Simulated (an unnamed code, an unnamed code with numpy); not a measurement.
# Band extrema and thermoelectric coefficients of MgS, part 2 of 2

Wanted: the gap, valleys, effective masses and constant-relaxation-time transport of MgS.

unnamed code; DFT PBEsol, scalar-relativistic, plane waves, norm-conserving pseudopotentials.

So far, gap on the ground-state mesh (eV): step 2 (a first look on a coarse mesh) 3.28; step 3 (relaxing cell and atoms, k-mesh 8×8×8, smearing width 0.02 eV) 3.31. The relaxed cell has a = 5.653 Å (conventional setting).

## Step 6: Effective masses

The curvature is taken from levels at small steps around each extremum, in 13 directions and at two step lengths.

input.yaml reads:

```yaml
crystal:
  lattice:
    - [0.0, 2.8263521847, 2.8263521847]
    - [2.8263521847, 0.0, 2.8263521847]
    - [2.8263521847, 2.8263521847, 0.0]
  atoms:
    - { symbol: Mg, position: [0.0, 0.0, 0.0] }
    - { symbol: S, position: [0.25, 0.25, 0.25] }
kpoints:
  mp_grid: { grid: [8, 8, 8] }
hamiltonian:
  xc: pbesol
  pseudopotentials: { kind: nc }
scf:
  occupations: { method: gaussian, width: 0.01 }
  n_extra_bands: 8
output:
  eigenvalues: true
  eigenstates:
    kpoints:
      - [0.0, 0.0, 0.0]
      - [0.0, 0.003598623, 0.003598623]
      - [0.003598623, 0.0, 0.003598623]
      - [0.003598623, 0.003598623, 0.0]
      - [0.002544611, 0.002544611, 0.005089222]
      - [-0.002544611, 0.002544611, 0.0]
      - [0.002544611, 0.005089222, 0.002544611]
      - [-0.002544611, 0.0, 0.002544611]
      [... 151 more points cut here ...]
checkpoint:
  read: start.run
  write: ck
  compress: false
  write_wavefunctions: false
  write_every: 100000
```

The run is started by

```console
> dft run input.yaml --threads 4 --pin off --max-ram 9216MiB --backend cpu --events-out ev --progress --plain --runs-dir out
```

Numbers of over 12 decimals in the logs are rounded to 6 here.

The log of the run:

```text
[...]
Crystal: 2 atoms, lattice volume = 45.155 Å³
Basis set: ecut = 1142.878222 eV, 3839 PW (Γ)
Bands: 16, of which v1, the nominal top of the filled ones, is band 8 counted from 1 (7 counted from 0)
Symmetry: 24 space group operations
[...]
k-points: 29 of 512 (time reversal used)
[...]
SCF iter   2: F=-1916.381054 eV  HF=-1916.381054 eV  |F-HF|=1.41e-10  |Δ(HF+E_count)|=   5.49e-8  Δρ=1.67e-6  dr2=2.13e-10  ethr=4.02e-12  ⟨swp⟩=6.3  Hψ=1814  notcnv=0
SCF 1 converged in 2 iterations: F = -1916.381054 eV  dr2 = 2.13e-10
[...]
SCF converged after 2 iterations
Free energy (F): -1916.381054 eV
[...]
Internal energy: -1916.381054 eV  (E = F + TS)
E sigma→0 (E₀):  -1916.381054 eV
Fermi energy:    4.747214 eV
[...]
--- Band table (eV; the first three rows and the last of 29) ---
  k-point 0: bands = [... 4 lower, -8.1976, 3.0918, 3.0918, 3.0918, 6.4026, 10.9402, 10.9402, 10.9402, ... 4 higher]
  k-point 1: bands = [... 4 lower, -8.1076, 2.3875, 3.0374, 3.0374, 7.0791, 10.7509, 11.1189, 11.1189, ... 4 higher]
  k-point 2: bands = [... 4 lower, -7.8742, 1.1918, 2.9148, 2.9148, 7.9414, 10.7772, 11.1532, 11.1532, ... 4 higher]
  k-point 28: bands = [... 4 lower, -7.2575, 0.7579, 1.2098, 1.7258, 8.4805, 10.9771, 11.1500, 11.5151, ... 4 higher]
```

Run time: 18 s. Hardware: 4 threads of Intel Xeon at 2.50GHz (Skylake/Cascade Lake), shared host; peak memory 0.53 GiB; 55 s of CPU time.

This step gave:

* gap: 3.311 eV
* least direct gap at the extrema: 3.311 eV

Principal masses from central differences at 0.008 and 0.03 1/Å; none where several bands meet, where no mass tensor could be fitted or where the gap at the point is too small for a parabola. Band extrema:

| band | point | k1 | k2 | k3 | valleys in the zone | degeneracy | E - E_VBM (eV) | direct gap there (eV) | m1 (m_e) | m2 (m_e) | m3 (m_e) | DOS mass of one valley (m_e) | conductivity mass (m_e) | non-parabolicity (1/eV) |
| --- | --- | --- | --- | --- | --- | --- | --- | --- | --- | --- | --- | --- | --- | --- |
| conduction | Γ | 0 | 0 | 0 | 1 | 1 | 3.311 | 3.311 | 0.249 | 0.249 | 0.249 | 0.249 | 0.249 | - |
| conduction | X | 0 | -0.5 | -0.5 | 3 | 1 | 3.707 | 4.762 | 0.381 | 0.381 | 0.602 | 0.443 | 0.434 | - |
| valence | Γ | 0 | 0 | 0 | 1 | 3 | 0 | 3.311 | - | - | - | - | - | - |

Cartesian directions of the cell. Directional masses, by row:

| band | point | branch from the edge | offset from the edge (eV) | m along 100 (m_e) | m along 010 (m_e) | m along 001 (m_e) | m along 110 (m_e) | m along 101 (m_e) | m along 011 (m_e) | m along 111 (m_e) |
| --- | --- | --- | --- | --- | --- | --- | --- | --- | --- | --- |
| conduction | Γ | 1 | 0 | 0.249 | 0.249 | 0.249 | 0.249 | 0.249 | 0.249 | 0.249 |
| conduction | X | 1 | 0 | 0.602 | 0.381 | 0.381 | 0.466 | 0.466 | 0.381 | 0.434 |
| valence | Γ | 1 | 0 | 1.45 | 1.45 | 1.45 | 18.9 | 18.9 | 18.9 | 3.77 |
| valence | Γ | 2 | 0 | 1.45 | 1.45 | 1.45 | 1.45 | 1.45 | 1.45 | 3.77 |
| valence | Γ | 3 | 0 | 0.313 | 0.313 | 0.313 | 0.261 | 0.261 | 0.261 | 0.247 |

The band alignment (eV, zero at the valence-band maximum):

|  | energy (eV) |
| --- | --- |
| conduction Γ | 3.31 |
| conduction X | 3.71 |
| valence Γ | 0.00 |
| valence Γ | 0.00 |
| valence Γ | 0.00 |

The refined gap is 3.311 eV, within a few meV of the value on the ground-state mesh. The valence top is threefold here, which spin–orbit coupling would split.

## Step 7: Boltzmann transport at constant relaxation time

The bands are interpolated by star functions and summed on a fine mesh. With rigid bands and one relaxation time τ, the Seebeck coefficient is free of τ and the conductivities scale with it.

This step: DFT PBEsol, scalar-relativistic, plane waves, norm-conserving pseudopotentials (unnamed code with numpy post-processing).

This step gave:

```
hole density-of-states mass at 300 K     : 5.93 m_e, all valleys
electron density-of-states mass at 300 K : 0.265 m_e, all valleys; rough where light
gap used                                 : 3.311 eV
```

Rigid bands, constant relaxation time; rows that the mesh does not resolve are left out; x, y and z agree. Transport, by row, the first 40 of 48 rows:

| T (K) | doping (cm^-3, + holes) | mu - E_VBM (eV) | S x (uV/K) | sigma/tau x (1/(Ω m s)) | kappa_e/tau x (W/(m K s)) | S² sigma/tau x (W/(m K² s)) | R_H, B along z (cm³/C) | Lorenz number (1e-8 V²/K²) | conductivity mass (m_e) | minority/majority carriers | mean S with tau ~ 1/DOS (uV/K) |
| --- | --- | --- | --- | --- | --- | --- | --- | --- | --- | --- | --- |
| 300 | -1.00e21 | 3.965 | -29.1 | 6.43e19 | 4.66e14 | 5.44e10 | -0.00626 | 2.42 | 0.438 | 9.00e-68 | -12.4 |
| 300 | -3.00e20 | 3.768 | -46.1 | 2.32e19 | 1.77e14 | 4.92e10 | -0.021 | 2.54 | 0.365 | 6.00e-64 | 22.2 |
| 300 | -1.00e20 | 3.595 | -37.3 | 9.32e18 | 6.81e13 | 1.30e10 | -0.0624 | 2.44 | 0.302 | 1.50e-60 | -12.6 |
| 300 | -3.00e19 | 3.44 | -75.7 | 3.13e18 | 2.08e13 | 1.79e10 | -0.208 | 2.21 | 0.27 | 2.00e-57 | -49.5 |
| 300 | -1.00e19 | 3.365 | -140.1 | 1.08e18 | 6.43e12 | 2.11e10 | -0.622 | 1.99 | 0.262 | 1.10e-55 | -106.4 |
| 300 | -3.00e18 | 3.316 | -231.4 | 3.23e17 | 1.81e12 | 1.73e10 | -2.07 | 1.87 | 0.262 | 2.40e-54 | -191.6 |
| 300 | -1.00e18 | 3.282 | -322.3 | 1.08e17 | 5.90e11 | 1.12e10 | -6.22 | 1.83 | 0.262 | 2.70e-53 | -280.9 |
| 300 | -1.00e17 | 3.22 | -519 | 1.08e16 | 5.83e10 | 2.90e9 | -62.3 | 1.81 | 0.262 | 2.90e-51 | -476.7 |
| 300 | 1.00e17 | 0.2119 | 912 | 1.99e15 | 1.01e10 | 1.65e9 | 55.3 | 1.7 | 1.42 | 3.00e-51 | 879.4 |
| 300 | 1.00e18 | 0.1523 | 713.6 | 1.99e16 | 1.01e11 | 1.01e10 | 5.52 | 1.7 | 1.42 | 3.00e-53 | 681 |
| 300 | 3.00e18 | 0.1239 | 618.9 | 5.96e16 | 3.04e11 | 2.28e10 | 1.84 | 1.7 | 1.42 | 3.30e-54 | 586.4 |
| 300 | 1.00e19 | 0.0926 | 515.3 | 1.99e17 | 1.02e12 | 5.28e10 | 0.552 | 1.7 | 1.42 | 2.90e-55 | 482.7 |
| 300 | 3.00e19 | 0.0637 | 420.8 | 5.96e17 | 3.06e12 | 1.06e11 | 0.184 | 1.71 | 1.42 | 3.20e-56 | 388.4 |
| 300 | 1.00e20 | 0.0308 | 318.1 | 1.98e18 | 1.03e13 | 2.00e11 | 0.0547 | 1.74 | 1.42 | 2.70e-57 | 285.9 |
| 300 | 3.00e20 | -0.0026 | 226.5 | 5.88e18 | 3.19e13 | 3.02e11 | 0.018 | 1.81 | 1.44 | 2.50e-58 | 194.9 |
| 300 | 1.00e21 | -0.0514 | 135.9 | 1.89e19 | 1.14e14 | 3.50e11 | 0.00518 | 2.01 | 1.49 | 1.10e-59 | 105.9 |
| 600 | -1.00e21 | 3.957 | -56.9 | 6.37e19 | 8.98e14 | 2.06e11 | -0.00627 | 2.35 | 0.442 | 5.80e-34 | -20.5 |
| 600 | -3.00e20 | 3.747 | -83.4 | 2.28e19 | 3.63e14 | 1.58e11 | -0.0211 | 2.66 | 0.371 | 1.10e-31 | 22.8 |
| 600 | -1.00e20 | 3.577 | -86 | 9.06e18 | 1.44e14 | 6.70e10 | -0.0629 | 2.66 | 0.311 | 9.10e-30 | -23.1 |
| 600 | -3.00e19 | 3.421 | -139.1 | 3.01e18 | 3.93e13 | 5.83e10 | -0.209 | 2.17 | 0.28 | 6.10e-28 | -93.5 |
| 600 | -1.00e19 | 3.33 | -218.1 | 1.04e18 | 1.23e13 | 4.92e10 | -0.625 | 1.98 | 0.272 | 1.10e-26 | -172.1 |
| 600 | -3.00e18 | 3.256 | -316.3 | 3.13e17 | 3.58e12 | 3.13e10 | -2.08 | 1.9 | 0.27 | 1.50e-25 | -269.1 |
| 600 | -1.00e18 | 3.195 | -409.4 | 1.05e17 | 1.18e12 | 1.75e10 | -6.25 | 1.88 | 0.269 | 1.50e-24 | -361.8 |
| 600 | -1.00e17 | 3.074 | -607.1 | 1.05e16 | 1.17e11 | 3.86e9 | -62.5 | 1.87 | 0.269 | 1.50e-22 | -559.3 |
| 600 | 1.00e17 | 0.4762 | 998.8 | 1.87e15 | 2.01e10 | 1.86e9 | 50.4 | 1.8 | 1.51 | 1.50e-22 | 958.2 |
| 600 | 1.00e18 | 0.3572 | 800.4 | 1.87e16 | 2.01e11 | 1.20e10 | 5.04 | 1.8 | 1.51 | 1.50e-24 | 759.8 |
| 600 | 3.00e18 | 0.3003 | 705.7 | 5.60e16 | 6.04e11 | 2.79e10 | 1.68 | 1.8 | 1.51 | 1.70e-25 | 665.1 |
| 600 | 1.00e19 | 0.238 | 602.1 | 1.87e17 | 2.01e12 | 6.77e10 | 0.503 | 1.8 | 1.51 | 1.50e-26 | 561.4 |
| 600 | 3.00e19 | 0.1808 | 507.5 | 5.60e17 | 6.05e12 | 1.44e11 | 0.168 | 1.8 | 1.51 | 1.70e-27 | 466.9 |
| 600 | 1.00e20 | 0.1172 | 404.4 | 1.86e18 | 2.02e13 | 3.05e11 | 0.0502 | 1.81 | 1.51 | 1.50e-28 | 363.8 |
| 600 | 3.00e20 | 0.0567 | 311.4 | 5.57e18 | 6.12e13 | 5.40e11 | 0.0166 | 1.83 | 1.52 | 1.50e-29 | 271 |
| 600 | 1.00e21 | -0.0186 | 213.4 | 1.83e19 | 2.09e14 | 8.34e11 | 0.00485 | 1.9 | 1.54 | 1.10e-30 | 173.7 |
| 900 | -1.00e21 | 3.943 | -82.1 | 6.27e19 | 1.30e15 | 4.23e11 | -0.00629 | 2.3 | 0.449 | 1.50e-22 | -21.1 |
| 900 | -3.00e20 | 3.717 | -117.9 | 2.22e19 | 5.33e14 | 3.09e11 | -0.0213 | 2.66 | 0.38 | 9.40e-21 | 5.1 |
| 900 | -1.00e20 | 3.542 | -140 | 8.62e18 | 2.18e14 | 1.69e11 | -0.0637 | 2.81 | 0.327 | 2.70e-19 | -45.5 |
| 900 | -3.00e19 | 3.384 | -200.7 | 2.84e18 | 6.39e13 | 1.14e11 | -0.211 | 2.5 | 0.298 | 6.80e-18 | -128.3 |
| 900 | -1.00e19 | 3.275 | -282.2 | 9.74e17 | 2.05e13 | 7.76e10 | -0.632 | 2.34 | 0.289 | 8.40e-17 | -214.6 |
| 900 | -3.00e18 | 3.172 | -381.4 | 2.95e17 | 6.06e12 | 4.29e10 | -2.11 | 2.28 | 0.286 | 1.10e-15 | -315.1 |
| 900 | -1.00e18 | 3.084 | -474.7 | 9.87e16 | 2.01e12 | 2.22e10 | -6.31 | 2.26 | 0.286 | 9.80e-15 | -408.7 |
| 900 | -1.00e17 | 2.904 | -672.6 | 9.88e15 | 2.00e11 | 4.47e9 | -63.1 | 2.25 | 0.285 | 1.00e-12 | -606.7 |

Mean of the diagonal. Table of Seebeck coefficient by p-type doping:

| p-type doping (cm^-3) | 300 K (μV/K) | 600 K (μV/K) | 900 K (μV/K) |
| --- | --- | --- | --- |
| 1.0e17 | 912 | 999 | 1051 |
| 1.0e18 | 714 | 800 | 853 |
| 3.0e18 | 619 | 706 | 758 |
| 1.0e19 | 515 | 602 | 654 |
| 3.0e19 | 421 | 508 | 560 |
| 1.0e20 | 318 | 404 | 456 |
| 3.0e20 | 226 | 311 | 363 |
| 1.0e21 | 136 | 213 | 262 |

Table of density of states by energy, zero at the valence-band maximum; read off at these points:

| energy (eV) | density of states (states/eV/cell) |
| --- | --- |
| -1.500 | 1.45 |
| -1.250 | 1.81 |
| -1.000 | 2.95 |
| -0.750 | 3.08 |
| -0.500 | 3.22 |
| -0.340 | 3.34 |
| -0.250 | 2.17 |
| 0.000 | 0.311 |
| 0.250 | 0 |
| 0.500 | 0 |
| 0.750 | 0 |
| 1.000 | 0 |
| 1.250 | 0 |
| 1.500 | 0 |
| 1.750 | 0 |
| 2.000 | 0 |
| 2.250 | 0 |
| 2.500 | 0 |
| 2.750 | 0 |
| 3.000 | 0 |
| 3.250 | 0 |
| 3.500 | 0.021 |
| 3.750 | 0.0927 |
| 4.000 | 0.233 |
| 4.250 | 0.338 |
| 4.500 | 0.482 |
| 4.750 | 0.666 |

Settings: bands on 16×16×16 points, 940 star functions (5 a point), sums on 99×99×99; no shift of the gap.

The thermal density-of-states mass of electrons, 0.27 mₑ, agrees with 0.25 mₑ from the curvature and the valley count.

## Step 8: Summary of results

| Item | Value |
| --- | --- |
| gap | 3.311 eV, direct |
| valence-band maximum | Γ |
| conduction-band minimum | Γ |
| electron masses (mₑ) | 0.249, 0.249, 0.249 |
| hole masses along [100], from the top branch down (mₑ) | 1.45, 1.45, 0.313 |
| hole masses along [111], from the top branch down (mₑ) | 3.77, 3.77, 0.247 |
| Seebeck coefficient at 300 K, n-type 1e19 cm⁻³ (x, y, z) | -140, -140, -140 µV/K |
| Seebeck coefficient at 300 K, p-type 1e19 cm⁻³ (x, y, z) | 515, 515, 515 µV/K |

**Reading.** MgS has a direct gap of 3.31 eV at this level, from Γ to Γ, with conductivity masses of 0.25 mₑ (from the curvature) for electrons and 1.4 mₑ (thermal average) for holes. The conduction valley is nearly isotropic. The valence top is 3-fold degenerate, so holes have several branches whose masses depend on direction. At 1e20 cm⁻³ and 300 K the power factor over τ is larger for holes, by a factor of 15; equal relaxation times are assumed, which favours heavy bands. Between 1e17 and 1e18 cm⁻³ the Seebeck coefficient of holes falls by 198 µV/K, the (k/e) ln 10 = 198 µV/K a decade of a non-degenerate gas. Semilocal functionals usually give gaps that are too small, and light masses that are too light along with them. Without spin–orbit coupling the valence top is threefold; the coupling would split off one band and change the heavy-hole masses.

[Launcher and loader lines and one remark on files are left out of these logs.]

[Logs are printed without paths, hosts, clocks, repeated set-up lines and the standing remarks that a program may print on its own settings, such as how far it seeks lower states.]

[Hosts, paths, dates, database ids (printed as entryN), source tags and the programs' standing remarks are cut or masked in the printed files.]
